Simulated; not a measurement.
## From PBE to G0W0: WS2 (layers cut from the bulk crystal)

Wanted: the gap of WS2 (layers cut from the bulk crystal) with a many-body correction, and the time that it takes.

Main program and level: unnamed code; PBE, then G0W0 on it, plane waves, PAW.

Most raw output is cut from this account.

## 1. The starting structure

The cell holds 3 atoms: 2 S and 1 W. Its edges and angles: a = 3.160 Å, b = 3.160 Å, c = 29.500 Å, α = 90.0°, β = 90.0°, γ = 120.0°. It derives from WS2. Vacuum lies along c.

The structure was relaxed with PBE-D3(BJ). The runs that relaxed it are not among those shown. Spin-orbit coupling is left out unless a step names it. The Coulomb interaction is cut off across the vacuum.

## 2. The PBE band structure

Levels along a band path and on the mesh show where this functional puts the band edges.

This step: DFT, PBE, plane waves, PAW; PAW set soft_1.

File input.yaml:

```yaml
crystal:
  lattice:
    - [3.1596916238, 0.0, 0.0]
    - [-1.5798458119, 2.7363732143, 0.0]
    - [0.0, 0.0, 29.5]
  atoms:
    - { symbol: S, position: [0.6666666667, 0.3333333333, 0.4465721937] }
    - { symbol: W, position: [0.3333333333, 0.6666666667, 0.5] }
    - { symbol: S, position: [0.6666666667, 0.3333333333, 0.5534278063] }
  periodic: [true, true, false]
kpoints:
  mp_grid: { grid: [9, 9, 1] }
  band_path:
    path:
      - [0, 0, 0]
      - [0.5, 0, 0]
      - [0.3333333333333, 0.3333333333333, 0]
      - [0, 0, 0]
    npoints: 10
hamiltonian:
  xc: pbe
  pseudopotentials: { kind: paw, paw: { folder: soft_1 } }
scf:
  occupations: { method: fermi_dirac, width: 0.02 }
  n_extra_bands: 5
output:
  eigenvalues: true
  write_density: true
  write_potential: true
  elf: true
  volumetric_format: npy
```

Command:

```
$ dft run input.yaml --threads 2 --pin off --max-ram 73728MiB --backend cuda --events-out ev --progress --plain --runs-dir out --devices 1 --max-vram 13GiB
```

Wall time 11 s (1 × NVIDIA H100 80GB HBM3 (shared by 6 runs) with 2 threads of AMD EPYC 7R13 (Zen 3), shared host); peak memory 0.96 GiB; 3.1 s of CPU time.

This step gave:

```yaml
filled_bands: 13
gap: 1.920 eV
valence_top_at: K
conduction_bottom_at: K
least_direct_gap: 1.920 eV
cell_height: 29.5 Å
thickness_between_outer_atoms: 3.152 Å
ionisation_potential_top_face: 5.685 eV
electron_affinity_top_face: 3.766 eV
```

Over mesh and path the gap is 1.920 eV, direct, at k = (0.333, 0.333, 0.000). The program's warnings for this run: xc potential rough in thin density.

Electronic bands along the path, in eV, zero at the top of the highest nominally filled band:

| point | band 10 | band 11 | band 12 | band 13 | band 14 | band 15 | band 16 | band 17 |
| --- | --- | --- | --- | --- | --- | --- | --- | --- |
| Γ | -2.19 | -1.57 | -1.57 | -0.13 | 2.94 | 2.94 | 3.07 | 3.07 |
| halfway | -2.66 | -1.95 | -1.69 | -0.90 | 2.28 | 2.58 | 3.20 | 4.15 |
| M | -3.40 | -2.19 | -1.22 | -0.95 | 2.95 | 3.37 | 4.05 | 4.75 |
| halfway | -3.47 | -2.80 | -2.20 | -0.43 | 2.62 | 3.64 | 3.81 | 4.83 |
| K | -3.90 | -3.29 | -2.43 | 0.00 | 1.92 | 3.29 | 4.07 | 5.64 |
| halfway | -3.48 | -2.25 | -1.38 | -0.88 | 2.00 | 2.83 | 3.02 | 4.59 |
| Γ | -2.19 | -1.57 | -1.57 | -0.13 | 2.94 | 2.94 | 3.07 | 3.07 |

ELF in the ca plane at fractional y = 0.333, with atoms of S within 0.2 Å of it. It is the smooth field of the valence electrons, not physical close to the nuclei.

Ten even steps from '0' (0.00) to '9' (0.95), each cell a mean:
```
00000000000000136898887312588898742000000000
00000000000001368996357523673499974100000000
00000000000001369993026523650189985200000000
00000000000000268997467423674599974100000000
00000000000000125788886322578888641000000000
00000000000000001234542232235542100000000000
00000000000000000001221243112100000000000000
00000000000000001345653222246553200000000000
```
Columns run along c (16.0 Å, from fractional 0.20 to 0.74 of the cell), rows up along a (3.2 Å). Atoms in or near the plane, at fractional coordinates: S at (0.45, 0.67), S at (0.55, 0.67).

Electrostatic potential energy in the ca plane at fractional y = 0.333, with atoms of S within 0.2 Å of it. With pseudopotentials it is smooth inside the atoms' cores, unlike the true potential.

Values in eV, 5 rows by 16 columns, each cell a mean:
```
  0   0   0   0   0   0  -9 -31 -11 -11 -31  -8   0   0   0   0
  0   0   0   0   0   0 -18 -42 -14 -15 -42 -17   0   0   0   0
  0   0   0   0   0   0  -9 -32 -11 -11 -32  -8   0   0   0   0
  0   0   0   0   0   0  -2  -6 -16 -15  -6  -2   0   0   0   0
  0   0   0   0   0   0  -2  -5 -15 -15  -5  -2   0   0   0   0
```
Columns run along c (16.0 Å, from fractional 0.20 to 0.74 of the cell; values clipped at the 3rd and 97th percentile), rows up along a (3.2 Å). Atoms in or near the plane, at fractional coordinates: S at (0.45, 0.67), S at (0.55, 0.67).

## 3. One-shot GW

G0W0 replaces the xc potential by a self-energy built once from the orbitals of the start. Levels are corrected in the window of bands that the input names, at points of the mesh.

This step: G0W0 on PBE, plane waves, PAW; PAW set soft_1.

input.yaml, the sections that differ from step 2:

```yaml
kpoints:
  mp_grid: { grid: [9, 9, 1] }
scf:
  occupations: { method: fixed }
  convergence: { dr2_threshold: 1.0e-10 }
gw:
  n_empty_bands: 339
  ecut_chi: 70.0
  qp_bands: [v2, c2]
  qp_kpoints: band_edges
  screening: { model: contour_deformation }
# crystal, hamiltonian: as in step 2
# output: removed
```

It took 49 s on 1 × NVIDIA H100 80GB HBM3 (shared by 6 runs) with 2 threads; peak memory 1.7 GiB; 63 s of CPU time.

Numbers from this step:

| Item | Value |
| --- | --- |
| bands summed | 352 |
| plane waves in the screening matrix | 329 |
| q-points in the mesh | 81 |
| G0W0 gap over the corrected points | 2.747 eV |
| k of the valence top | 0.3333, 0.3333, 0 |
| k of the conduction bottom | 0.3333, 0.3333, 0 |
| starting gap on the mesh | 1.920 eV |
| Z at the valence top | 0.7446 |
| Z at the conduction bottom | 0.7453 |
| least direct G0W0 gap over the corrected points | 2.747 eV |

Over 10 of 12 irreducible mesh points the G0W0 gap is 2.747 eV, direct, at k = (0.333, 0.333, 0.000). The PBE gap of this run on the mesh is 1.920 eV. The two states that bound the G0W0 gap lie that far apart at the start, so the correction of the gap is 2.747 − 1.920 = +0.827 eV.

Labels follow the order of the start: v1 is the top filled band, c1 the lowest empty one; levels that stay degenerate share a row, the window can cut a multiplet, doubted levels are not marked in this list, bands outside the window were not corrected, and the list may be a part of the corrected levels. Levels before and after the correction, in eV, zero at the valence-band top of each column:

|  | conduction bottom | valence top |
| --- | --- | --- |
| Kohn-Sham | 1.92 | 0.00 |
| G0W0 | 2.75 | 0.00 |

|  | level | occupation | energy (eV) |
| --- | --- | --- | --- |
| Kohn-Sham | (0.333 0.333 0) v2 | 2 | -2.430 |
| Kohn-Sham | (0.333 0.333 0) v1 | 2 | 0.000 |
| Kohn-Sham | (0.333 0.333 0) c1 | 0 | 1.920 |
| Kohn-Sham | (0.333 0.333 0) c2 | 0 | 3.294 |
| G0W0 | (0.333 0.333 0) v2 | 2 | -2.662 |
| G0W0 | (0.333 0.333 0) v1 | 2 | 0.000 |
| G0W0 | (0.333 0.333 0) c1 | 0 | 2.747 |
| G0W0 | (0.333 0.333 0) c2 | 0 | 4.170 |

The parts of the quasiparticle energy for the two states that bound the G0W0 gap, in eV on the run's own scale (QP = start + Σx + Σc − Vxc, with Σc at the quasiparticle energy):

| edge | k | band | start | Σx | Σc | Vxc | Z | QP |
| --- | --- | --- | --- | --- | --- | --- | --- | --- |
| valence top | (0.333, 0.333, 0.000) | 13 | −5.685 | −18.819 | 0.507 | −18.149 | 0.745 | −5.848 |
| conduction bottom | (0.333, 0.333, 0.000) | 14 | −3.765 | −15.839 | −3.405 | −19.909 | 0.745 | −3.100 |

## 4. Spin-orbit coupling in PBE

This run has two-component orbitals with spin-orbit coupling.

This step: DFT, PBE with spin-orbit coupling, plane waves, PAW; PAW set soft_1.

File input.yaml:

```yaml
crystal:
  lattice:
    - [3.1596916238, 0.0, 0.0]
    - [-1.5798458119, 2.7363732143, 0.0]
    - [0.0, 0.0, 29.5]
  atoms:
    - { symbol: S, position: [0.6666666667, 0.3333333333, 0.4465721937] }
    - { symbol: W, position: [0.3333333333, 0.6666666667, 0.5] }
    - { symbol: S, position: [0.6666666667, 0.3333333333, 0.5534278063] }
  periodic: [true, true, false]
kpoints:
  mp_grid: { grid: [9, 9, 1] }
  band_path:
    path: [[0.0, 0.0, 0.0], [0.5, 0.0, 0.0], [0.3333333333, 0.3333333333, 0.0]]
    npoints: 1
hamiltonian:
  xc: pbe
  pseudopotentials: { kind: paw_fr, paw: { folder: soft_1 } }
scf:
  occupations: { method: fixed }
  n_extra_bands: 10
magnetization:
  noncollinear: true
  spin_orbit: true
output:
  eigenvalues: true
```

Wall time 8.5 s (1 × NVIDIA H100 80GB HBM3 (shared by 6 runs) with 2 threads); peak memory 0.95 GiB.

Numbers from this step:

```yaml
gap: 1.661 eV
valence_top_at: K
conduction_bottom_at: K
least_direct_gap: 1.661 eV
cell_height: 29.5 Å
thickness_between_outer_atoms: 3.152 Å
ionisation_potential_top_face: 5.466 eV
electron_affinity_top_face: 3.805 eV
```

Over mesh and listed points the gap is 1.661 eV, direct, at k = (0.333, 0.333, 0.000). PBE+SOC against PBE: 1.661 − 1.920 = −0.259 eV, with the same mesh, set of files (read in its fully relativistic form for the spin-orbit run) and cutoff, and both edges at the same k points. The spin-orbit run sees mesh and listed points alone, so its gap is an upper bound: the coupling can move an edge off these points, the more so as this crystal has no centre of inversion, and the change over the zone, its sign included where it is small, is not known.

## 5. Side by side

Each gap is the least one over the points named; times are wall times on shared hosts, not benchmarks. A G0W0 time includes the run's own self-consistent start. Runs with listed points see these and the mesh alone, so an edge that moves elsewhere is missed. Rows marked * are further runs, not shown as steps, whose inputs differ from the G0W0 step on the same start in the columns given; solver thresholds can differ too.

| level | mesh | files, cutoff | bands summed, screening | points | gap (eV) | valence top | conduction bottom | least direct gap (eV) | time |
| --- | --- | --- | --- | --- | --- | --- | --- | --- | --- |
| PBE | 9×9×1 | soft_1 PAW, 420 eV | - | mesh and path | 1.920 | (0.333, 0.333, 0.000) | (0.333, 0.333, 0.000) | 1.920 | 11 s |
| PBE+SOC | 9×9×1 | soft_1 PAW, 420 eV | - | mesh and listed points | 1.661 | (0.333, 0.333, 0.000) | (0.333, 0.333, 0.000) | 1.661 | 8.5 s |
| G0W0@PBE* | 9×9×1 | soft_1 PAW, 420 eV | 148, 38 eV | 10 of 12 irreducible mesh points | 2.773 | (0.333, 0.333, 0.000) | (0.333, 0.333, 0.000) | 2.773 | 20 s |
| G0W0@PBE | 9×9×1 | soft_1 PAW, 420 eV | 352, 70 eV | 10 of 12 irreducible mesh points | 2.747 | (0.333, 0.333, 0.000) | (0.333, 0.333, 0.000) | 2.747 | 49 s |

## 6. What came out

```yaml
pbe_gap_over_mesh_and_path: 1.920 eV, direct, at k = (0.333, 0.333, 0.000)
g0w0_pbe_gap_over_10_of_12_irreducible_mesh_points: 2.747 eV, direct, at k = (0.333, 0.333, 0.000)
pbe_soc_gap_over_mesh_and_listed_points: 1.661 eV
gw_settings: 9×9×1 mesh, 339 empty bands, screening to 70 eV, PAW set soft_1 files
known_limits: finite bands, screening cutoff and k mesh; no spin-orbit coupling in G0W0; screening cutoff under 40 eV in some runs
```

What this shows: Over 10 of 12 irreducible mesh points the G0W0 gap is 2.747 eV, direct, at k = (0.333, 0.333, 0.000). The PBE gap of this run on the mesh is 1.920 eV. The two states that bound the G0W0 gap lie that far apart at the start, so the correction of the gap is 2.747 − 1.920 = +0.827 eV. The valence state moves by −5.848 − (−5.685) = −0.163 eV and the conduction state by −3.100 − (−3.765) = +0.665 eV, on the run's own scale; with 148 bands the edge states move by +0.167 and +1.020 eV, so the split between the edges depends on the bands and cutoff. Both edges that PBE shows over mesh and path lie at k points where levels were corrected. Levels at other points were not corrected, so a lower G0W0 gap elsewhere in the zone is not ruled out. From 148 bands and 38 eV to 352 bands and 70 eV the gap moves by 2.747 − 2.773 = −0.026 eV; bands and screening cutoff rise together, so their parts are not told apart. Two runs can't test a law of convergence, so the limit is not known. PBE+SOC against PBE: 1.661 − 1.920 = −0.259 eV, with the same mesh, set of files (read in its fully relativistic form for the spin-orbit run) and cutoff, and both edges at the same k points. The spin-orbit run sees mesh and listed points alone, so its gap is an upper bound: the coupling can move an edge off these points, the more so as this crystal has no centre of inversion, and the change over the zone, its sign included where it is small, is not known. What spin-orbit coupling does to the G0W0 levels was not computed, so no sum with the G0W0 gap is formed. The G0W0 runs are scalar-relativistic. No pair of G0W0 runs that differ in the mesh alone is shown (9×9×1 is a supercell whose nearest images lie 28 Å apart), so the error from the mesh is not known here. G0W0 is shown with one set of atomic data (soft_1 PAW), so the error from the files is not known here. A screening cutoff under 40 eV is crude: G0W0@PBE with 148 bands at 38 eV.

[Paths, hosts, dates, memory and timing lines, banners, echoed tables and standing remarks are left out of the program output.]

[Logs are printed without paths, hosts, clocks, repeated set-up lines and the standing remarks that a program may print on its own settings, such as how far it seeks lower states.]

[Runs of the session that timed out or met a known fault of the program may be left out.]

[Cells called generated may have been cut or substituted from an entry of the Crystallography Open Database or the Materials Project.]

[Hosts, paths, dates, database ids (printed as entryN), source tags and the programs' standing remarks are cut or masked in the printed files.]
